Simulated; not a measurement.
# Charge state +1 of Sr_i (8-fold void) in SrO (Fm-3m)

Wanted: the geometry of Sr_i (8-fold void) at charge +1 in SrO (Fm-3m), and the states that it brings. We take a cell of 54 host atoms with 1 Sr put in.

Calculated with an electronic-structure code; plane-wave PAW DFT, r2SCAN; relaxation and single points of a defect supercell at fixed charge in a uniform background.

### Step 1. The starting structure

The cell holds 55 atoms: 28 Sr and 27 O. Cell: a = 10.947 Å, b = 10.947 Å, c = 10.947 Å, α = 60.0°, β = 60.0°, γ = 60.0°. It derives from SrO (space group Fm-3m). Nearest the centre at fractional (0.250, 0.250, 0.917): Sr55 at 0.00 Å, O26 at 2.23 Å, Sr1 at 2.23 Å, Sr11 at 2.23 Å, O20 at 2.23 Å, Sr23 at 2.23 Å, O8 at 2.23 Å, O30 at 2.23 Å. The cell carries charge +1.

As a file:

```xyz
55
Lattice="0.0000 7.7404 7.7404 7.7404 0.0000 7.7404 7.7404 7.7404 0.0000" Properties=species:S:1:pos:R:3 pbc="T T T"
Sr    2.5801    2.5801    2.5801
O     0.0000    0.0000    0.0000
Sr    5.1603    5.1603    2.5801
O     2.5801    2.5801    0.0000
Sr    7.7404    7.7404    2.5801
O     5.1603    5.1603    0.0000
Sr    5.1603    2.5801    5.1603
O     2.5801    0.0000    2.5801
Sr    7.7404    5.1603    5.1603
O     5.1603    2.5801    2.5801
Sr   10.3205    7.7404    5.1603
O     7.7404    5.1603    2.5801
Sr    7.7404    2.5801    7.7404
O     5.1603    0.0000    5.1603
Sr   10.3205    5.1603    7.7404
O     7.7404    2.5801    5.1603
Sr   12.9007    7.7404    7.7404
O    10.3205    5.1603    5.1603
Sr    2.5801    5.1603    5.1603
O     0.0000    2.5801    2.5801
Sr    5.1603    7.7404    5.1603
O     2.5801    5.1603    2.5801
Sr    7.7404   10.3205    5.1603
O     5.1603    7.7404    2.5801
Sr    5.1603    5.1603    7.7404
O     2.5801    2.5801    5.1603
Sr    7.7404    7.7404    7.7404
O     5.1603    5.1603    5.1603
Sr   10.3205   10.3205    7.7404
O     7.7404    7.7404    5.1603
Sr    7.7404    5.1603   10.3205
O     5.1603    2.5801    7.7404
Sr   10.3205    7.7404   10.3205
O     7.7404    5.1603    7.7404
Sr   12.9007   10.3205   10.3205
O    10.3205    7.7404    7.7404
Sr    2.5801    7.7404    7.7404
O     0.0000    5.1603    5.1603
Sr    5.1603   10.3205    7.7404
O     2.5801    7.7404    5.1603
Sr    7.7404   12.9007    7.7404
O     5.1603   10.3205    5.1603
Sr    5.1603    7.7404   10.3205
O     2.5801    5.1603    7.7404
Sr    7.7404   10.3205   10.3205
O     5.1603    7.7404    7.7404
Sr   10.3205   12.9007   10.3205
O     7.7404   10.3205    7.7404
Sr    7.7404    7.7404   12.9007
O     5.1603    5.1603   10.3205
Sr   10.3205   10.3205   12.9007
O     7.7404    7.7404   10.3205
Sr   12.9007   12.9007   12.9007
O    10.3205   10.3205   10.3205
Sr    9.0305    9.0305    3.8702
```

The host's dielectric constants go in as inputs: 3.86 for the electrons alone, 21.43 with the ions, computed on the host (DFPT, PBEsol, on the r2SCAN cell), and a cell off the functional's own equilibrium shifts the ionic part.

The cell's shortest repeat is 10.9 Å.

Spin is on, and the cell's moment is fixed at 1 μB.

### Step 2. Relaxing the atoms, r2SCAN

Random displacements of about 0.05 Å break the site symmetry at the start, so that the relaxation can reach a distorted minimum if there is one. Forces are taken at one point at (¼, ¼, ¼). The cell holds 1 electron fewer than the neutral one, with a uniform background that keeps it neutral on the whole. The electron count is odd, so at least one spin is unpaired; this run locks the moment at 1 μB.

Input file qp1_M1.relax/input.yaml:

```yaml
crystal:
  lattice:
    - [0.0, 2.58013597, 2.58013597]
    - [2.58013597, 0.0, 2.58013597]
    - [2.58013597, 2.58013597, 0.0]
  atoms:
    - { symbol: Sr, position: [0.5, 0.5, 0.5] }
    - { symbol: O, position: [0.0, 0.0, 0.0] }
  supercell: [3, 3, 3]
  defects: [{ interstitial: { symbol: Sr, position: [0.25, 0.25, 0.916667] } }]
total_charge: 1
basis:
  ecutwfc: 500
  xc_grid: 2
hamiltonian:
  xc: r2scan
  pseudopotentials: { kind: paw, paw: { folder: soft_1 } }
kpoints:
  mp_grid: { grid: [1, 1, 1], shift: [0.25, 0.25, 0.25] }
magnetization:
  spin_polarized: true
  initial_magnetization: 1
  spin_locking: { lock_magnetization: hard }
scf:
  occupations: { method: fixed }
  max_iter: 80
output:
  forces: true
  charged_corrections: { epsilon: 3.86, static_epsilon: 21.43 }
relax:
  f_tol: 0.02
  max_steps: 80
  random_displacement: { amplitude: 0.05, seed: 9652 }
checkpoint:
  write: "../qp1_M1.relax.run"
  compress: false
  write_wavefunctions: true
  write_every: 100000
```

On the command line:

```bash
dft run input.yaml --threads 8 --pin off --max-ram 15073MiB --backend cpu --events-out ev --progress --plain --runs-dir out
```

Numbers of over 12 decimals in the logs are rounded to 6 here.

What it wrote:

```text
[... repeated set-up lines and file paths are left out, and long positions are rounded to six places ...]
Warning: This run holds its total moment fixed (magnetization.spin_locking.lock_magnetization: hard) and mixes its density by anderson or broyden (scf.mixing.algorithm, typed or taken by auto). [...]
Engine: dft, aarch64-unknown-linux-gnu
Pseudopotentials: kind: paw
Pseudopotential: Sr, paw, valence charge 10, recommended cutoff 500 eV (meta_gga), soft_1/Sr.paw
Pseudopotential: O, paw, valence charge 6, recommended cutoff 500 eV (meta_gga), soft_1/O.paw
Functional definition: r2SCAN
  parameter k0 = 0.174
  parameter k1 = 0.065
  parameter a1 = 4.9479
  exchange = r2scan_x(k0 = k0, k1 = k1, a1 = a1)
  correlation = r2scan_c
Crystal: 55 atoms, lattice volume = 927.516 Å³
Basis set: ecut = 500 eV, 23505 PW (Γ), exchange–correlation on 160×160×160 points (8 copies of the dense FFT grid, shifted against one another)
Bands: 276, of which v1, the nominal top of the filled ones, is band 221 counted from 1 (220 counted from 0)
Symmetry: 1 space group operations
k-points: 1
Non-local potential: Sr, projectors of the file, l = 0: 3, l = 1: 2, l = 2: 2
Non-local potential: O, projectors of the file, l = 0: 2, l = 1: 2, l = 2: 1
PAW form: soft (Blöchl's): semilocal exchange-correlation on the pseudo side does not see the compensation charge
PAW frozen core: Sr, regenerated for the run's functional (the file was generated under x = pbe(κ = 0.804, μ = 0.219515), c = pbe(β = 0.066725))
PAW frozen core: O, regenerated for the run's functional (the file was generated under x = pbe(κ = 0.804, μ = 0.219515), c = pbe(β = 0.066725))
PAW one-centre angular grid: Sr, 302 points (default); XC on 160 Gauss nodes
PAW one-centre angular grid: O, 302 points (default); XC on 160 Gauss nodes
Initial density: superposition of atomic densities (chi_scale 0.1, normalization cell, long waves kept (reshape's long-wave potential 0.25 eV rms))
Starting moments: Σ|m| = 1 μB on 55 of 55 sites
Initial wavefunctions: pseudopotential atomic-orbital guess
Functional: x = r2scan, c = r2scan; τ floored in thin density (d = 2e-4 eV/Å³)
SCF iter   1: F=—  HF=-114994.055069 eV  |F-HF|=—  |Δ(HF+E_count)|=         —  Δρ=4.83e-2 (↑4.64e-2 ↓4.83e-2)  dr2=1.58e2  dr2_τ=1.37e0  dr2_m=5.30e-2  M=1.000 μB ∫|m|=1.053 μB  β_m=1.20  ethr=3.10e-3  ⟨swp⟩=10.0  Hψ=3248  notcnv=0  defer=102
preconditioner: auto → Resta (q_TF=auto, 2.410 Å⁻¹)  ε∞=3.3  [insulator: Δε(μ)=0.066 eV  Ē_g=15.693 eV  n_scr=228 (ndim 8)  ℏωp=23.7 eV  f_vac=0.000  ε∞_Penn≈3.3]
spin=Collinear: Resta preconditioning applied to the charge; magnetization (m = ρ↑ − ρ↓) channel mixes plain (no charge-response kernel on spin).
SCF iter   2: F=—  HF=-114979.251056 eV  |F-HF|=—  |Δ(HF+E_count)|=    1.48e1  Δρ=1.77e-2 (↑1.68e-2 ↓1.77e-2)  dr2=1.35e1  dr2_τ=7.37e-1  dr2_m=1.18e-1  M=1.000 μB ∫|m|=1.186 μB  β_m=1.20  ethr=3.10e-3  ⟨swp⟩=7.0  Hψ=1244  notcnv=0  defer=108  κ⁻¹=1.0e0(r=1)
SCF iter   3: F=—  HF=-114980.132772 eV  |F-HF|=—  |Δ(HF+E_count)|=   8.82e-1  Δρ=1.16e-2 (↑1.16e-2 ↓1.16e-2)  dr2=6.48e0  dr2_τ=4.72e-2  dr2_m=2.65e-3  M=1.000 μB ∫|m|=1.158 μB  β_m=1.20  ethr=3.06e-3  ⟨swp⟩=4.0  Hψ=603  notcnv=0  defer=107  κ⁻¹=2.0e-2(r=2)
SCF iter   4: F=—  HF=-114981.236034 eV  |F-HF|=—  |Δ(HF+E_count)|=    1.10e0  Δρ=6.41e-3 (↑6.41e-3 ↓6.30e-3)  dr2=1.72e0  dr2_τ=1.44e-2  dr2_m=2.41e-3  M=1.000 μB ∫|m|=1.124 μB  β_m=1.20  ethr=1.47e-3  ⟨swp⟩=4.5  Hψ=850  notcnv=0  defer=107  κ⁻¹=4.1e-3(r=3)
SCF iter   5: F=—  HF=-114981.556306 eV  |F-HF|=—  |Δ(HF+E_count)|=   3.20e-1  Δρ=2.57e-3 (↑2.57e-3 ↓2.55e-3)  dr2=2.11e-1  dr2_τ=3.39e-3  dr2_m=1.36e-3  M=1.000 μB ∫|m|=1.098 μB  β_m=1.20  ethr=3.90e-4  ⟨swp⟩=4.5  Hψ=817  notcnv=0  defer=107  κ⁻¹=1.0e-3(r=4)
SCF iter   6: F=—  HF=-114981.591110 eV  |F-HF|=—  |Δ(HF+E_count)|=   3.48e-2  Δρ=1.51e-3 (↑1.44e-3 ↓1.51e-3)  dr2=6.18e-2  dr2_τ=1.03e-3  dr2_m=3.99e-4  M=1.000 μB ∫|m|=1.097 μB  β_m=1.20  ethr=4.79e-5  ⟨swp⟩=3.5  Hψ=530  notcnv=0  defer=107  κ⁻¹=1.5e-4(r=5)
SCF iter   7: F=—  HF=-114981.605976 eV  |F-HF|=—  |Δ(HF+E_count)|=   1.49e-2  Δρ=5.77e-4 (↑5.77e-4 ↓5.68e-4)  dr2=7.71e-3  dr2_τ=1.60e-4  dr2_m=1.50e-4  M=1.000 μB ∫|m|=1.098 μB  β_m=1.20  ethr=1.40e-5  ⟨swp⟩=5.0  Hψ=821  notcnv=0  defer=107  κ⁻¹=4.8e-5(r=6)
SCF iter   8: F=—  HF=-114981.611453 eV  |F-HF|=—  |Δ(HF+E_count)|=   5.48e-3  Δρ=2.57e-4 (↑2.57e-4 ↓2.56e-4)  dr2=1.99e-3  dr2_τ=3.43e-5  dr2_m=4.49e-6  M=1.000 μB ∫|m|=1.099 μB  β_m=1.20  ethr=1.75e-6  ⟨swp⟩=3.5  Hψ=969  notcnv=0  defer=107  κ⁻¹=5.2e-6(r=7)
SCF iter   9: F=—  HF=-114981.612077 eV  |F-HF|=—  |Δ(HF+E_count)|=   6.24e-4  Δρ=8.42e-5 (↑8.42e-5 ↓8.31e-5)  dr2=1.30e-4  dr2_τ=5.08e-6  dr2_m=2.07e-6  M=1.000 μB ∫|m|=1.098 μB  β_m=1.20  ethr=4.52e-7  ⟨swp⟩=3.5  Hψ=872  notcnv=0  defer=107  κ⁻¹=7.1e-7(r=8)
SCF iter  10: F=—  HF=-114981.612164 eV  |F-HF|=—  |Δ(HF+E_count)|=   8.73e-5  Δρ=4.74e-5 (↑4.62e-5 ↓4.74e-5)  dr2=3.35e-5  dr2_τ=1.25e-6  dr2_m=1.03e-7  M=1.000 μB ∫|m|=1.098 μB  β_m=1.20  ethr=2.95e-8  ⟨swp⟩=3.0  Hψ=803  notcnv=0  defer=107  κ⁻¹=3.0e-6(r=8)
SCF iter  11: F=—  HF=-114981.612191 eV  |F-HF|=—  |Δ(HF+E_count)|=   2.67e-5  Δρ=2.33e-5 (↑2.33e-5 ↓2.23e-5)  dr2=7.52e-6  dr2_τ=3.31e-7  dr2_m=6.27e-8  M=1.000 μB ∫|m|=1.098 μB  β_m=1.20  ethr=2.27e-9  ⟨swp⟩=5.5  Hψ=1613  notcnv=0  κ⁻¹=1.7e-6(r=8)
SCF iter  12: F=-114981.612199 eV  HF=-114981.612199 eV  |F-HF|=1.31e-7  |Δ(HF+E_count)|=   8.34e-6  Δρ=4.34e-6 (↑4.34e-6 ↓3.95e-6)  dr2=3.35e-7  dr2_τ=1.58e-8  dr2_m=1.30e-8  M=1.000 μB ∫|m|=1.098 μB  ethr=1.71e-9  ⟨swp⟩=4.5  Hψ=1445  notcnv=0
SCF 1 converged in 12 iterations: F = -114981.612199 eV  dr2 = 3.35e-7
  greatest PAW one-centre occupation: 0.990 electrons in one spin orbital (limit 2), on the Sr atom at site 54 (counted from 0), in its partial waves of l = 0
relax step   1: F+E_penalty+E_count = -114981.61219935 eV  Δ(F+E_penalty+E_count) = +0.000e0 eV  max|allowed force component| = 7.427e0 eV/Å  Δτ_max = 0.0000 Å  (12 SCF iters, dr2 threshold 1.00e-5 eV, accepted)
[... the SCF cycles and remarks between the steps are left out from here to the last step ...]
relax step   2: F+E_penalty+E_count = -114987.35670612 eV  Δ(F+E_penalty+E_count) = -5.745e0 eV  max|allowed force component| = 3.111e0 eV/Å  Δτ_max = 0.1950 Å  (8 SCF iters, dr2 threshold 1.00e-4 eV, accepted)
relax step   3: F+E_penalty+E_count = -114989.91682203 eV  Δ(F+E_penalty+E_count) = -2.560e0 eV  max|allowed force component| = 1.031e0 eV/Å  Δτ_max = 0.1995 Å  (8 SCF iters, dr2 threshold 1.00e-4 eV, accepted)
relax step   4: F+E_penalty+E_count = -114990.18673990 eV  Δ(F+E_penalty+E_count) = -2.699e-1 eV  max|allowed force component| = 2.900e-1 eV/Å  Δτ_max = 0.2000 Å  (9 SCF iters, dr2 threshold 1.00e-4 eV, accepted)
relax step   5: F+E_penalty+E_count = -114990.22127791 eV  Δ(F+E_penalty+E_count) = -3.454e-2 eV  max|allowed force component| = 3.187e-1 eV/Å  Δτ_max = 0.2000 Å  (9 SCF iters, dr2 threshold 6.66e-6 eV, accepted)
relax step   6: F+E_penalty+E_count = -114990.18163739 eV  Δ(F+E_penalty+E_count) = +3.964e-2 eV  max|allowed force component| = 2.948e-1 eV/Å  Δτ_max = 0.1752 Å  (10 SCF iters, dr2 threshold 8.04e-6 eV, rejected (line search))
relax step   7: F+E_penalty+E_count = -114990.26167416 eV  Δ(F+E_penalty+E_count) = -4.040e-2 eV  max|allowed force component| = 1.212e-1 eV/Å  Δτ_max = 0.0805 Å  (12 SCF iters, accepted)
relax step   8: F+E_penalty+E_count = -114990.26593268 eV  Δ(F+E_penalty+E_count) = -4.259e-3 eV  max|allowed force component| = 8.097e-2 eV/Å  Δτ_max = 0.0560 Å  (8 SCF iters, dr2 threshold 2.12e-6 eV, accepted)
relax step   9: F+E_penalty+E_count = -114990.26941955 eV  Δ(F+E_penalty+E_count) = -3.487e-3 eV  max|allowed force component| = 1.438e-2 eV/Å  Δτ_max = 0.0268 Å  (8 SCF iters, dr2 threshold 9.48e-7 eV, accepted)
iter 1 solved again at ethr=3.13e-11 eV; its pass at ethr=3.10e-3 eV (dr2=1.38e-7 eV) is discarded
SCF iter   1: F=—  HF=-114990.269420 eV  |F-HF|=—  |Δ(HF+E_count)|=         —  Δρ=2.81e-6 (↑2.71e-6 ↓2.81e-6)  dr2=1.38e-7  dr2_τ=4.09e-9  dr2_m=3.96e-9  M=1.000 μB ∫|m|=1.111 μB  β_m=1.20  ethr=3.13e-11  ⟨swp⟩=1.0  Hψ=1347  notcnv=0  defer=103
SCF iter   2: F=-114990.269420 eV  HF=-114990.269420 eV  |F-HF|=2.73e-8  |Δ(HF+E_count)|=   3.01e-8  Δρ=1.99e-6 (↑1.99e-6 ↓1.97e-6)  dr2=7.68e-8  dr2_τ=1.91e-9  dr2_m=3.27e-10  M=1.000 μB ∫|m|=1.111 μB  ethr=2.27e-11  ⟨swp⟩=2.5  Hψ=1512  notcnv=0
SCF 10 converged in 2 iterations: F = -114990.269420 eV  dr2 = 7.68e-8
relax step  10: F+E_penalty+E_count = -114990.26941957 eV  Δ(F+E_penalty+E_count) = -2.127e-8 eV  max|allowed force component| = 1.431e-2 eV/Å  Δτ_max = 0.0000 Å  (2 SCF iters, accepted)
NSCF: frozen V_eff on 1 k-points
the band table was solved once a step of the walk had ended and its energy, with any forces and stress, was formed, with the checks that follow a solve (2939 applications of the Hamiltonian). They found nothing against the state; [...]
iter 1 solved again at ethr=1.74e-11 eV; its pass at ethr=3.10e-3 eV (dr2=7.67e-8 eV) is discarded
SCF iter   1: F=—  HF=-114990.269420 eV  |F-HF|=—  |Δ(HF+E_count)|=         —  Δρ=1.99e-6 (↑1.99e-6 ↓1.97e-6)  dr2=7.66e-8  dr2_τ=1.91e-9  dr2_m=3.27e-10  M=1.000 μB ∫|m|=1.111 μB  β_m=1.20  ethr=1.74e-11  ⟨swp⟩=1.0  Hψ=1536  notcnv=0
SCF iter   2: F=-114990.269420 eV  HF=-114990.269420 eV  |F-HF|=2.03e-8  |Δ(HF+E_count)|=   1.40e-8  Δρ=1.46e-6 (↑1.46e-6 ↓1.46e-6)  dr2=4.49e-8  dr2_τ=1.04e-9  dr2_m=3.32e-11  M=1.000 μB ∫|m|=1.111 μB  ethr=1.74e-11  ⟨swp⟩=2.5  Hψ=1002  notcnv=0
SCF 11 converged in 2 iterations: F = -114990.269420 eV  dr2 = 4.49e-8
NSCF: frozen V_eff on 1 k-points
the band table was solved once a step of the walk had ended and its energy, with any forces and stress, was formed, with the checks that follow a solve (1956 applications of the Hamiltonian). They found nothing against the state; [...]
SCF converged after 2 iterations
Stability not checked: this state was not tested for a lower state beside it, because the mixer in use, unlike msr1, does not test its closes by its own steps (another_mixer; see scf.mixing.algorithm and scf.lower_state_search)
Magnetization: 1.0000 μB (221.0000 up, 220.0000 down)
Absolute magnetization: 1.1059 μB (∫|ρ↑−ρ↓|, with the PAW one-centre terms)
Spin contamination: 0.0007 ħ² per cell (⟨S²⟩ above its minimum at these occupations)
Per-site moments (μB) at R_I (Å): [(0.014937, 0.975621), (-0.000619842, 0.983022), (0.00997752, 1.050589), [... 52 left out ...]
Free energy (F): -114990.269420 eV
Harris-Foulkes:  -114990.269420 eV  (|F-HF|=2.03e-8)
Internal energy: -114990.269420 eV  (E = F + TS)
E sigma→0 (E₀):  -114990.269420 eV
Fermi energy:    11.860511 (↑ 11.860511, ↓ 7.809446) eV
--- Per-component energies (eV) ---
  E_band       = -1855.236250
  E_kinetic    = 11209.045456
  E_local      = -24377.539081  (includes V_loc(G=0)·N_el)
  E_nonlocal   = 7902.327475
  E_hartree    = 6508.476944
  E_xc         = -6595.436467
  E_vxc        = -7619.772998  (∫ρ·V_xc dr)
  E_paw        = -80372.476764  (= ΣΔE_a)
  E_vpaw       = -2421.141097  (= ΣTr[D̂ρ^β])
  E_aug_tail   = 0.007422  (compensation charges beyond the density's cutoff)
  E_vtau       = 434.882238  (kinetic-family band-sum trace: ∫τ·v_τ [+ j·A + Jᵃ·Aᵃ] dr)
  E_ewald      = -29259.722980
  E_core_change = -4.951424  (= ΣΔE_core)
  E_smearing   = -0.000000  (= −TS)
  E_closure    = -0.000000  (closes the sum)
  E_deformation_potential = 19.163364  (in the stress; not in F)
  Σ components = -114990.269420   (vs F -114990.269420, Δ=0.00e0)
--- Forces (eV/Å), atoms counted from 1 ---
  atom   1  Sr    -0.01028474    -0.00132483     0.00791388
  atom   2  O     -0.00224031     0.00247180    -0.00370087
  [... 2 atoms left out ...]
  atom   5  Sr     0.00204112     0.00497839     0.00845608
  [... 2 atoms left out ...]
  atom   8  O      0.00885049    -0.00468318    -0.00625767
  [... 1 atom left out ...]
  atom  10  O     -0.00362876    -0.00041321    -0.00068902
  atom  11  Sr     0.00009713     0.00501761    -0.00209703
  [... 8 atoms left out ...]
  atom  20  O     -0.00843736     0.00470028    -0.00402624
  [... 2 atoms left out ...]
  atom  23  Sr    -0.00214361    -0.00661093    -0.00772057
  [... 2 atoms left out ...]
  atom  26  O     -0.00156761     0.00481093     0.00663821
  [... 3 atoms left out ...]
  atom  30  O     -0.00052381    -0.00754671     0.00625457
  [... 24 atoms left out ...]
  atom  55  Sr     0.01413260     0.00108988    -0.01446419
  max |Σ_I F_I| component: 9.85e-3 eV/Å
--- Charged-cell corrections in eV (Makov–Payne, q = +1.000 e, ε = 21.430) ---
  F (periodic)     = -114990.269420  (uncorrected; the corrections below are reported, never added to it)
  E_corr1          = +0.099502  (monopole, q²α_M/2εL)
  F Makov-Payne    = -114990.169918  (F + E_corr1; no measured alignment; for a localised charge, not one spread in a band: unchecked)
  no potential alignment in this run, which stands beside a crystal: run the host's input off dft write-host-input, and read the two finished runs by dft place-levels (neither reads a slab, a wire or a sheet, whose cell leaves a vacuum)
--- Band table (eV) ---
  k-point 0 ↑: bands = ["-26.3728", "-25.9346", "-25.9254", "-25.9178", [... 268 left out ...] "15.9672", "16.0000", "16.0275", "16.0303"]
  k-point 0 ↓: bands = ["-26.3387", "-25.9138", "-25.9037", "-25.8953", [... 268 left out ...] "15.9998", "16.0285", "16.0727", "16.0896"]
--- Relaxed structure (10 steps of the walk, 9 accepted, 0 SCFs on fresh bases) ---
  F+E_penalty+E_count = -114990.26941957 eV   max|allowed force component| = 1.431e-2 eV/Å
  atoms:
    - { symbol: Sr, position: [0.151203, 0.151814, 0.219324] }
    - { symbol: O, position: [-0.000917, -0.000460, -0.002052] }
    [... 2 atoms left out ...]
    - { symbol: Sr, position: [0.151098, 0.151592, 0.811775] }
    [... 2 atoms left out ...]
    - { symbol: O, position: [-0.006425, 0.343645, -0.001683] }
    [... 1 atom left out ...]
    - { symbol: O, position: [-0.003441, 0.334176, 0.339276] }
    - { symbol: Sr, position: [0.146557, 0.551976, 0.817503] }
    [... 8 atoms left out ...]
    - { symbol: O, position: [0.343432, -0.006631, -0.001305] }
    [... 2 atoms left out ...]
    - { symbol: Sr, position: [0.552173, 0.146861, 0.817371] }
    [... 2 atoms left out ...]
    - { symbol: O, position: [0.330673, 0.331137, 0.011363] }
    [... 3 atoms left out ...]
    - { symbol: O, position: [0.331173, 0.331284, 0.660608] }
    [... 24 atoms left out ...]
    - { symbol: Sr, position: [0.249720, 0.249351, 0.917026] }
```

It took 9.1 min on 8 threads of Arm Neoverse N1, shared host; peak memory 3.9 GiB.

Step by step:

| step | energy less that of the first step (eV) | largest force component (eV/Å) |
| --- | --- | --- |
| 1 | 0.0000 | 7.4267 |
| 2 | -5.7445 | 3.1107 |
| 3 | -8.3046 | 1.0305 |
| 4 | -8.5745 | 0.2900 |
| 5 | -8.6091 | 0.3187 |
| 6 | -8.5694 | 0.2948 |
| 7 | -8.6495 | 0.1212 |
| 8 | -8.6537 | 0.0810 |
| 9 | -8.6572 | 0.0144 |
| 10 | -8.6572 | 0.0143 |

Relaxation step 6 was tried and not accepted.

The atoms that moved most (Å, from the sites as typed, ahead of the random displacement, the mean shift of all atoms taken out):

| atom | dx | dy | dz | length |
| --- | --- | --- | --- | --- |
| Sr5 | -0.287 | -0.289 | -0.240 | 0.472 |
| Sr1 | 0.289 | 0.287 | -0.237 | 0.471 |
| Sr23 | -0.280 | 0.279 | 0.248 | 0.467 |
| Sr11 | 0.276 | -0.279 | 0.244 | 0.463 |
| O26 | 0.067 | 0.066 | -0.040 | 0.103 |
| O30 | -0.066 | -0.065 | -0.035 | 0.099 |
| O20 | -0.065 | 0.067 | 0.024 | 0.096 |
| O8 | 0.063 | -0.064 | 0.028 | 0.094 |

The largest force component ends at 0.0143 eV/Å, within the tolerance of 0.02 eV/Å. The energy fell by 8.66 eV, counted from the randomly displaced start.

Neighbours of Sr55 at the end:

| atom | distance (Å) |
| --- | --- |
| O20 | 2.289 |
| O8 | 2.291 |
| O30 | 2.293 |
| O26 | 2.299 |
| Sr5 | 2.696 |
| Sr1 | 2.702 |
| Sr23 | 2.703 |
| Sr11 | 2.705 |

[end of part 1 of 2]

[Logs are printed without paths, hosts, clocks, repeated set-up lines and the standing remarks that a program may print on its own settings, such as how far it seeks lower states.]

[Hosts, paths, dates, database ids (printed as entryN), source tags and the programs' standing remarks are cut or masked in the printed files.]

[A defect's name tells the site on which it was built; relaxed atoms can leave that site.]

[For some hosts the program warned that the k-mesh of the response run may be too coarse for force constants and the static dielectric constant; such warnings are not shown here.]
